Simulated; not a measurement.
# The interstitial Cu_i (void) in AlN (P6_3mc) at charge +1

Wanted: the geometry of Cu_i (void) at charge +1 in AlN (P6_3mc), and the states that it brings. We take a cell of 72 host atoms with 1 Cu put in.

Main program and level: unnamed code; plane-wave PAW DFT, r2SCAN; relaxation and single points of a defect supercell at fixed charge in a uniform background.

## 1. Starting point

The cell holds 73 atoms: 36 Al, 36 N and 1 Cu. Its edges and angles: a = 9.320 Å, b = 9.320 Å, c = 9.956 Å, α = 90.0°, β = 90.0°, γ = 120.0°. It derives from AlN (space group P6_3mc). Nearest the centre at fractional (0.667, 0.667, 0.345): Cu73 at 0.00 Å, Al65 at 2.03 Å, N67 at 2.03 Å, Al41 at 2.03 Å, N43 at 2.03 Å, N35 at 2.03 Å, Al33 at 2.03 Å, Al66 at 2.36 Å. The cell carries charge +1.

Coordinates:

```xyz
73
Lattice="9.3196 0.0000 0.0000 -4.6598 8.0710 0.0000 0.0000 0.0000 9.9565" Properties=species:S:1:pos:R:3 pbc="T T T"
Al    1.5533    0.8968    2.4852
Al    0.0000    1.7936    4.9743
N     1.5533    0.8968    4.3848
N     0.0000    1.7936    1.8957
Al    1.5533    0.8968    7.4634
Al    0.0000    1.7936    9.9525
N     1.5533    0.8968    9.3631
N     0.0000    1.7936    6.8739
Al    0.0000    3.5871    2.4852
Al   -1.5533    4.4839    4.9743
N     0.0000    3.5871    4.3848
N    -1.5533    4.4839    1.8957
Al    0.0000    3.5871    7.4634
Al   -1.5533    4.4839    9.9525
N     0.0000    3.5871    9.3631
N    -1.5533    4.4839    6.8739
Al   -1.5533    6.2774    2.4852
Al   -3.1065    7.1742    4.9743
N    -1.5533    6.2774    4.3848
N    -3.1065    7.1742    1.8957
Al   -1.5533    6.2774    7.4634
Al   -3.1065    7.1742    9.9525
N    -1.5533    6.2774    9.3631
N    -3.1065    7.1742    6.8739
Al    4.6598    0.8968    2.4852
Al    3.1065    1.7936    4.9743
N     4.6598    0.8968    4.3848
N     3.1065    1.7936    1.8957
Al    4.6598    0.8968    7.4634
Al    3.1065    1.7936    9.9525
N     4.6598    0.8968    9.3631
N     3.1065    1.7936    6.8739
Al    3.1065    3.5871    2.4852
Al    1.5533    4.4839    4.9743
N     3.1065    3.5871    4.3848
N     1.5533    4.4839    1.8957
Al    3.1065    3.5871    7.4634
Al    1.5533    4.4839    9.9525
N     3.1065    3.5871    9.3631
N     1.5533    4.4839    6.8739
Al    1.5533    6.2774    2.4852
Al    0.0000    7.1742    4.9743
N     1.5533    6.2774    4.3848
N     0.0000    7.1742    1.8957
Al    1.5533    6.2774    7.4634
Al    0.0000    7.1742    9.9525
N     1.5533    6.2774    9.3631
N     0.0000    7.1742    6.8739
Al    7.7663    0.8968    2.4852
Al    6.2130    1.7936    4.9743
N     7.7663    0.8968    4.3848
N     6.2130    1.7936    1.8957
Al    7.7663    0.8968    7.4634
Al    6.2130    1.7936    9.9525
N     7.7663    0.8968    9.3631
N     6.2130    1.7936    6.8739
Al    6.2130    3.5871    2.4852
Al    4.6598    4.4839    4.9743
N     6.2130    3.5871    4.3848
N     4.6598    4.4839    1.8957
Al    6.2130    3.5871    7.4634
Al    4.6598    4.4839    9.9525
N     6.2130    3.5871    9.3631
N     4.6598    4.4839    6.8739
Al    4.6598    6.2774    2.4852
Al    3.1065    7.1742    4.9743
N     4.6598    6.2774    4.3848
N     3.1065    7.1742    1.8957
Al    4.6598    6.2774    7.4634
Al    3.1065    7.1742    9.9525
N     4.6598    6.2774    9.3631
N     3.1065    7.1742    6.8739
Cu    3.1065    5.3807    3.4350
```

Screening for the image-charge correction: ε∞ = (4.49, 4.49, 4.72), ε0 = (8.15, 8.15, 9.65), computed on the host (DFPT, PBEsol, on the r2SCAN cell), and a cell off the functional's own equilibrium shifts the ionic part.

The cell's shortest repeat is 9.3 Å.

## 2. Geometry, r2SCAN

Random displacements of about 0.05 Å break the site symmetry at the start, so that the relaxation can reach a distorted minimum if there is one. Forces are taken at one point at (¼, ¼, ¼). The cell holds 1 electron fewer than the neutral one, with a uniform background that keeps it neutral on the whole.

qp1.relax/input.yaml

```yaml
crystal:
  lattice:
    - [3.10652185, 3.0e-08, 0.0]
    - [-1.55326095, 2.69032682, 0.0]
    - [0.0, 0.0, 4.97823886]
  atoms:
    - { symbol: Al, position: [0.66666667, 0.33333333, 0.49920333] }
    - { symbol: Al, position: [0.33333333, 0.66666667, 0.99920333] }
    - { symbol: "N", position: [0.66666667, 0.33333333, 0.88079667] }
    - { symbol: "N", position: [0.33333333, 0.66666667, 0.38079667] }
  supercell: [3, 3, 2]
  defects:
    - { interstitial: { symbol: Cu, position: [0.666667, 0.666667, 0.345] } }
total_charge: 1
basis:
  ecutwfc: 500
  xc_grid: 2
hamiltonian:
  xc: r2scan
  pseudopotentials: { kind: paw, paw: { folder: soft_1 } }
kpoints:
  mp_grid: { grid: [1, 1, 1], shift: [0.25, 0.25, 0.25] }
scf:
  occupations: { method: fixed }
  max_iter: 60
output:
  forces: true
  charged_corrections: { epsilon: [4.49, 4.49, 4.72], static_epsilon: [8.15, 8.15, 9.65] }
relax:
  f_tol: 0.02
  max_steps: 80
  random_displacement: { amplitude: 0.05, seed: 4347 }
checkpoint:
  write: "../qp1.relax.run"
  compress: false
  write_wavefunctions: true
  write_every: 100000
```

Launch:

```bash
$ dft run input.yaml --threads 4 --pin off --max-ram 7536MiB --backend cpu --events-out ev --progress --plain --runs-dir out
```

Numbers of over 12 decimals in the logs are rounded to 6 here.

What it wrote:

```text
[... repeated set-up lines and file paths are left out, and long positions are rounded to six places ...]
Engine: dft, aarch64-unknown-linux-gnu
Pseudopotentials: kind: paw
Pseudopotential: Al, paw, valence charge 3, recommended cutoff 500 eV (meta_gga), soft_1/Al.paw
Pseudopotential: N, paw, valence charge 5, recommended cutoff 500 eV (meta_gga), soft_1/N.paw
Pseudopotential: Cu, paw, valence charge 19, recommended cutoff 500 eV (meta_gga), soft_1/Cu.paw
Functional definition: r2SCAN
  parameter k0 = 0.174
  parameter k1 = 0.065
  parameter a1 = 4.9479
  exchange = r2scan_x(k0 = k0, k1 = k1, a1 = a1)
  correlation = r2scan_c
Crystal: 73 atoms, lattice volume = 748.907 Å³
Basis set: ecut = 500 eV, 18913 PW (Γ), exchange–correlation on 144×144×150 points (8 copies of the dense FFT grid, shifted against one another)
Bands: 226, of which v1, the nominal top of the filled ones, is band 153 counted from 1 (152 counted from 0)
Symmetry: 1 space group operations
k-points: 1
Non-local potential: Al, projectors of the file, l = 0: 2, l = 1: 2, l = 2: 1
Non-local potential: N, projectors of the file, l = 0: 2, l = 1: 2, l = 2: 1
Non-local potential: Cu, projectors of the file, l = 0: 3, l = 1: 2, l = 2: 3, l = 3: 1
PAW form: soft (Blöchl's): semilocal exchange-correlation on the pseudo side does not see the compensation charge
PAW frozen core: Al, regenerated for the run's functional (the file was generated under x = pbe(κ = 0.804, μ = 0.219515), c = pbe(β = 0.066725))
PAW frozen core: N, regenerated for the run's functional (the file was generated under x = pbe(κ = 0.804, μ = 0.219515), c = pbe(β = 0.066725))
PAW frozen core: Cu, regenerated for the run's functional (the file was generated under x = pbe(κ = 0.804, μ = 0.219515), c = pbe(β = 0.066725))
PAW one-centre angular grid: Al, 302 points (default); XC on 160 Gauss nodes
PAW one-centre angular grid: N, 302 points (default); XC on 160 Gauss nodes
PAW one-centre angular grid: Cu, 590 points (default); XC on 160 Gauss nodes
Initial density: superposition of atomic densities (chi_scale 0.1, normalization cell, long waves kept (reshape's long-wave potential 0.41 eV rms))
Initial wavefunctions: pseudopotential atomic-orbital guess
Functional: x = r2scan, c = r2scan; τ floored in thin density (d = 2e-4 eV/Å³)
SCF iter   1: F=—  HF=-40098.944786 eV  |F-HF|=—  |Δ(HF+E_count)|=         —  Δρ=1.42e-1  dr2=1.79e2  dr2_τ=1.92e1  ethr=3.10e-3  ⟨swp⟩=5.0  Hψ=727  notcnv=0  defer=71
preconditioner: auto → Resta (q_TF=auto, 2.350 Å⁻¹)  ε∞=3.3  [insulator: Δε(μ)=3.639 eV  Ē_g=15.325 eV  n_scr=162 (ndim 8)  ℏωp=23.4 eV  f_vac=0.000  ε∞_Penn≈3.3]
SCF iter   2: F=—  HF=-40054.675722 eV  |F-HF|=—  |Δ(HF+E_count)|=    4.43e1  Δρ=4.87e-2  dr2=1.33e1  dr2_τ=3.64e0  ethr=3.10e-3  ⟨swp⟩=4.0  Hψ=466  notcnv=0  defer=70
SCF iter   3: F=—  HF=-40058.326829 eV  |F-HF|=—  |Δ(HF+E_count)|=    3.65e0  Δρ=3.19e-2  dr2=5.20e0  dr2_τ=2.30e-1  ethr=3.10e-3  ⟨swp⟩=2.0  Hψ=391  notcnv=0  defer=69
SCF iter   4: F=—  HF=-40058.474037 eV  |F-HF|=—  |Δ(HF+E_count)|=   1.47e-1  Δρ=2.58e-2  dr2=2.82e0  dr2_τ=8.89e-2  ethr=1.70e-3  ⟨swp⟩=4.0  Hψ=334  notcnv=0  defer=69
SCF iter   5: F=—  HF=-40058.080169 eV  |F-HF|=—  |Δ(HF+E_count)|=   3.94e-1  Δρ=3.97e-3  dr2=6.88e-2  dr2_τ=5.89e-3  ethr=9.21e-4  ⟨swp⟩=2.0  Hψ=390  notcnv=0  defer=70
SCF iter   6: F=—  HF=-40058.093613 eV  |F-HF|=—  |Δ(HF+E_count)|=   1.34e-2  Δρ=1.42e-3  dr2=1.13e-2  dr2_τ=8.20e-4  ethr=2.25e-5  ⟨swp⟩=3.0  Hψ=389  notcnv=0  defer=71
SCF iter   7: F=—  HF=-40058.093055 eV  |F-HF|=—  |Δ(HF+E_count)|=   5.58e-4  Δρ=3.39e-4  dr2=7.19e-4  dr2_τ=5.56e-5  ethr=3.70e-6  ⟨swp⟩=3.0  Hψ=274  notcnv=0  defer=71
SCF iter   8: F=—  HF=-40058.092840 eV  |F-HF|=—  |Δ(HF+E_count)|=   2.15e-4  Δρ=2.16e-4  dr2=2.55e-4  dr2_τ=8.10e-6  ethr=2.35e-7  ⟨swp⟩=2.0  Hψ=311  notcnv=0  defer=71
SCF iter   9: F=—  HF=-40058.092813 eV  |F-HF|=—  |Δ(HF+E_count)|=   2.74e-5  Δρ=6.01e-5  dr2=2.80e-5  dr2_τ=2.69e-6  ethr=8.34e-8  ⟨swp⟩=2.0  Hψ=270  notcnv=0  defer=71
SCF iter  10: F=-40058.092803 eV  HF=-40058.092807 eV  |F-HF|=4.31e-6  |Δ(HF+E_count)|=   6.16e-6  Δρ=2.55e-5  dr2=4.17e-6  dr2_τ=6.45e-7  ethr=3.27e-9  ⟨swp⟩=4.0  Hψ=543  notcnv=0
SCF 1 converged in 10 iterations: F = -40058.092803 eV  dr2 = 4.17e-6
  greatest PAW one-centre occupation: 1.002 electrons in one spin orbital (limit 2), on the Cu atom at site 72 (counted from 0), in its partial waves of l = 0
relax step   1: F+E_penalty+E_count = -40058.09280252 eV  Δ(F+E_penalty+E_count) = +0.000e0 eV  max|allowed force component| = 5.501e0 eV/Å  Δτ_max = 0.0000 Å  (10 SCF iters, dr2 threshold 1.00e-5 eV, accepted)
[... the SCF cycles and remarks between the steps are left out from here to the last step ...]
relax step   2: F+E_penalty+E_count = -40061.13522105 eV  Δ(F+E_penalty+E_count) = -3.042e0 eV  max|allowed force component| = 1.887e0 eV/Å  Δτ_max = 0.1205 Å  (7 SCF iters, dr2 threshold 1.00e-4 eV, accepted)
relax step   3: F+E_penalty+E_count = -40062.10485253 eV  Δ(F+E_penalty+E_count) = -9.696e-1 eV  max|allowed force component| = 3.239e-1 eV/Å  Δτ_max = 0.2000 Å  (7 SCF iters, dr2 threshold 1.00e-4 eV, accepted)
relax step   4: F+E_penalty+E_count = -40062.11967012 eV  Δ(F+E_penalty+E_count) = -1.482e-2 eV  max|allowed force component| = 7.244e-2 eV/Å  Δτ_max = 0.0564 Å  (6 SCF iters, dr2 threshold 6.56e-6 eV, accepted)
relax step   5: F+E_penalty+E_count = -40062.11996631 eV  Δ(F+E_penalty+E_count) = -2.962e-4 eV  max|allowed force component| = 4.106e-2 eV/Å  Δτ_max = 0.0070 Å  (7 SCF iters, accepted)
SCF iter   1: F=—  HF=-40062.121499 eV  |F-HF|=—  |Δ(HF+E_count)|=         —  Δρ=3.00e-4  dr2=8.20e-4  dr2_τ=3.19e-3  ethr=3.09e-6  ⟨swp⟩=5.0  Hψ=438  notcnv=0  defer=71
SCF iter   2: F=—  HF=-40062.121381 eV  |F-HF|=—  |Δ(HF+E_count)|=   1.19e-4  Δρ=1.77e-4  dr2=2.60e-4  dr2_τ=3.35e-6  ethr=2.68e-7  ⟨swp⟩=2.0  Hψ=348  notcnv=0  defer=71
SCF iter   3: F=—  HF=-40062.121373 eV  |F-HF|=—  |Δ(HF+E_count)|=   7.51e-6  Δρ=2.36e-4  dr2=2.49e-4  dr2_τ=5.20e-6  ethr=8.51e-8  ⟨swp⟩=2.0  Hψ=315  notcnv=0  defer=64
SCF iter   4: F=—  HF=-40062.121301 eV  |F-HF|=—  |Δ(HF+E_count)|=   7.25e-5  Δρ=4.11e-5  dr2=6.80e-6  dr2_τ=4.15e-7  ethr=8.12e-8  ⟨swp⟩=2.0  Hψ=315  notcnv=0  defer=64
SCF iter   5: F=—  HF=-40062.120812 eV  |F-HF|=—  |Δ(HF+E_count)|=   4.88e-4  Δρ=1.40e-5  dr2=7.92e-7  dr2_τ=4.16e-8  ethr=2.22e-9  ⟨swp⟩=2.0  Hψ=315  notcnv=0  defer=64
SCF iter   6: F=-40062.120813 eV  HF=-40062.120813 eV  |F-HF|=1.84e-8  |Δ(HF+E_count)|=   4.13e-7  Δρ=2.43e-6  dr2=4.16e-8  dr2_τ=7.76e-9  ethr=3.27e-11  ⟨swp⟩=2.0  Hψ=658  notcnv=0
SCF 6 converged in 6 iterations: F = -40062.120813 eV  dr2 = 4.16e-8
relax step   6: F+E_penalty+E_count = -40062.12081261 eV  Δ(F+E_penalty+E_count) = -8.463e-4 eV  max|allowed force component| = 6.409e-3 eV/Å  Δτ_max = 0.0041 Å  (6 SCF iters, accepted)
NSCF: frozen V_eff on 1 k-points
the band table was solved once a step of the walk had ended and its energy, with any forces and stress, was formed, with the checks that follow a solve (1182 applications of the Hamiltonian). They found nothing against the state; [...]
iter 1 solved again at ethr=1.37e-11 eV; its pass at ethr=3.10e-3 eV (dr2=4.19e-8 eV) is discarded
SCF iter   1: F=—  HF=-40062.120813 eV  |F-HF|=—  |Δ(HF+E_count)|=         —  Δρ=2.43e-6  dr2=4.17e-8  dr2_τ=7.77e-9  ethr=1.37e-11  ⟨swp⟩=1.0  Hψ=627  notcnv=0
SCF iter   2: F=-40062.120813 eV  HF=-40062.120813 eV  |F-HF|=2.36e-9  |Δ(HF+E_count)|=   3.38e-9  Δρ=1.13e-6  dr2=6.85e-9  dr2_τ=1.03e-9  ethr=1.36e-11  ⟨swp⟩=3.0  Hψ=536  notcnv=0
SCF 7 converged in 2 iterations: F = -40062.120813 eV  dr2 = 6.85e-9
NSCF: frozen V_eff on 1 k-points
the band table was solved once a step of the walk had ended and its energy, with any forces and stress, was formed, with the checks that follow a solve (819 applications of the Hamiltonian). They found nothing against the state; [...]
SCF converged after 2 iterations
Free energy (F): -40062.120813 eV
Harris-Foulkes:  -40062.120813 eV  (|F-HF|=2.36e-9)
Internal energy: -40062.120813 eV  (E = F + TS)
E sigma→0 (E₀):  -40062.120813 eV
Fermi energy:    7.734844 eV
--- Per-component energies (eV) ---
  E_band       = -58.401679
  E_kinetic    = 5941.140711
  E_local      = -15588.546894  (includes V_loc(G=0)·N_el)
  E_nonlocal   = 2481.678775
  E_hartree    = 6446.626972
  E_xc         = -3525.000982
  E_vxc        = -4329.490720  (∫ρ·V_xc dr)
  E_paw        = -23620.053218  (= ΣΔE_a)
  E_vpaw       = -1688.506106  (= ΣTr[D̂ρ^β])
  E_aug_tail   = 0.000850  (compensation charges beyond the density's cutoff)
  E_vtau       = 232.062127  (kinetic-family band-sum trace: ∫τ·v_τ [+ j·A + Jᵃ·Aᵃ] dr)
  E_ewald      = -12194.437694
  E_core_change = -3.529331  (= ΣΔE_core)
  E_smearing   = -0.000000  (= −TS)
  E_closure    = 0.000000  (closes the sum)
  E_deformation_potential = 17.592787  (in the stress; not in F)
  Σ components = -40062.120813   (vs F -40062.120813, Δ=0.00e0)
--- Forces (eV/Å), atoms counted from 1 ---
  atom   1  Al    -0.00093686     0.00078787     0.00173441
  atom   2  Al     0.00061666     0.00285469     0.00037425
  [... 30 atoms left out ...]
  atom  33  Al     0.00005731    -0.00632358    -0.00388770
  [... 1 atom left out ...]
  atom  35  N     -0.00451836    -0.00484194     0.00382221
  [... 5 atoms left out ...]
  atom  41  Al    -0.00483296     0.00151691    -0.00193170
  [... 1 atom left out ...]
  atom  43  N     -0.00645837    -0.00079426     0.00280462
  [... 16 atoms left out ...]
  atom  60  N     -0.00023759     0.00209146     0.00333539
  [... 4 atoms left out ...]
  atom  65  Al     0.00062146    -0.00082246    -0.00100679
  atom  66  Al     0.00234437    -0.00008667     0.00029750
  atom  67  N      0.00386575     0.00291790     0.00283726
  atom  68  N      0.00164727     0.00107001     0.00237461
  [... 4 atoms left out ...]
  atom  73  Cu     0.00514679     0.00044708    -0.00033379
  max |Σ_I F_I| component: 2.59e-2 eV/Å
--- Charged-cell corrections in eV (Makov–Payne, q = +1.000 e, ε = [8.150, 8.150, 9.650]) ---
  F (periodic)     = -40062.120813  (uncorrected; the corrections below are reported, never added to it)
  E_corr1          = +0.262777  (monopole, q²α_M/2ε̄L, of the cell on which ε is isotropic)
  F Makov-Payne    = -40061.858035  (F + E_corr1; no measured alignment; for a localised charge, not one spread in a band: unchecked)
  no potential alignment in this run, which stands beside a crystal: run the host's input off dft write-host-input, and read the two finished runs by dft place-levels (neither reads a slab, a wire or a sheet, whose cell leaves a vacuum)
--- Band table (eV) ---
  k-point 0: bands = ["-107.6893", "-63.6687", "-63.5229", "-63.5225", [... 218 left out ...] "18.0355", "18.0844", "18.1166", "18.5859"]
--- Relaxed structure (6 steps of the walk, 6 accepted, 0 SCFs on fresh bases) ---
  F+E_penalty+E_count = -40062.12081261 eV   max|allowed force component| = 6.409e-3 eV/Å
  atoms:
    - { symbol: Al, position: [0.222489, 0.111103, 0.248794] }
    - { symbol: Al, position: [0.111582, 0.222015, 0.499411] }
    [... 30 atoms left out ...]
    - { symbol: Al, position: [0.550579, 0.434053, 0.239395] }
    [... 1 atom left out ...]
    - { symbol: N, position: [0.551896, 0.437965, 0.440511] }
    [... 5 atoms left out ...]
    - { symbol: Al, position: [0.550746, 0.782863, 0.239396] }
    [... 1 atom left out ...]
    - { symbol: N, position: [0.552629, 0.781041, 0.440619] }
    [... 16 atoms left out ...]
    - { symbol: N, position: [0.778609, 0.554968, 0.188364] }
    [... 4 atoms left out ...]
    - { symbol: Al, position: [0.899585, 0.783029, 0.239376] }
    - { symbol: Al, position: [0.784974, 0.902448, 0.507656] }
    - { symbol: N, position: [0.895657, 0.781727, 0.440495] }
    - { symbol: N, position: [0.778680, 0.889517, 0.188395] }
    [... 4 atoms left out ...]
    - { symbol: Cu, position: [0.666997, 0.666658, 0.377683] }
```

Run time: 1.7 min. Hardware: 4 threads of Arm Neoverse V1, shared host; peak memory 1.7 GiB.

Step by step:

```
step  energy less that of the first step (eV)  largest force component (eV/Å)
   1                                   0.0000                          5.5013
   2                                  -3.0424                          1.8867
   3                                  -4.0120                          0.3239
   4                                  -4.0269                          0.0724
   5                                  -4.0272                          0.0411
   6                                  -4.0280                          0.0064
```

The atoms that moved most (Å, from the sites as typed, ahead of the random displacement, the mean shift of all atoms taken out):

```
atom      dx      dy      dz  length
Cu73   0.000   0.000   0.327   0.327
Al66   0.001   0.110   0.081   0.137
Al34  -0.094  -0.056   0.081   0.136
Al58   0.092  -0.053   0.081   0.134
Al65   0.072   0.043  -0.101   0.131
Al33  -0.001  -0.084  -0.100   0.131
Al41  -0.071   0.041  -0.100   0.130
 N20   0.038   0.020  -0.037   0.057
```

The largest force component ends at 0.0064 eV/Å, within the tolerance of 0.02 eV/Å. The energy fell by 4.03 eV, counted from the randomly displaced start.

Neighbours of Cu73 at the end:

```
atom  distance (Å)
 N67         1.949
 N35         1.949
 N43         1.950
Al58         2.298
Al34         2.301
Al66         2.301
Al41         2.327
Al33         2.328
Al65         2.328
```

(Continued in part 2 of 2.)

[Logs are printed without paths, hosts, clocks, repeated set-up lines and the standing remarks that a program may print on its own settings, such as how far it seeks lower states.]

[Hosts, paths, dates, database ids (printed as entryN), source tags and the programs' standing remarks are cut or masked in the printed files.]

[A defect's name tells the site on which it was built; relaxed atoms can leave that site.]

[For some hosts the program warned that the k-mesh of the response run may be too coarse for force constants and the static dielectric constant; such warnings are not shown here.]
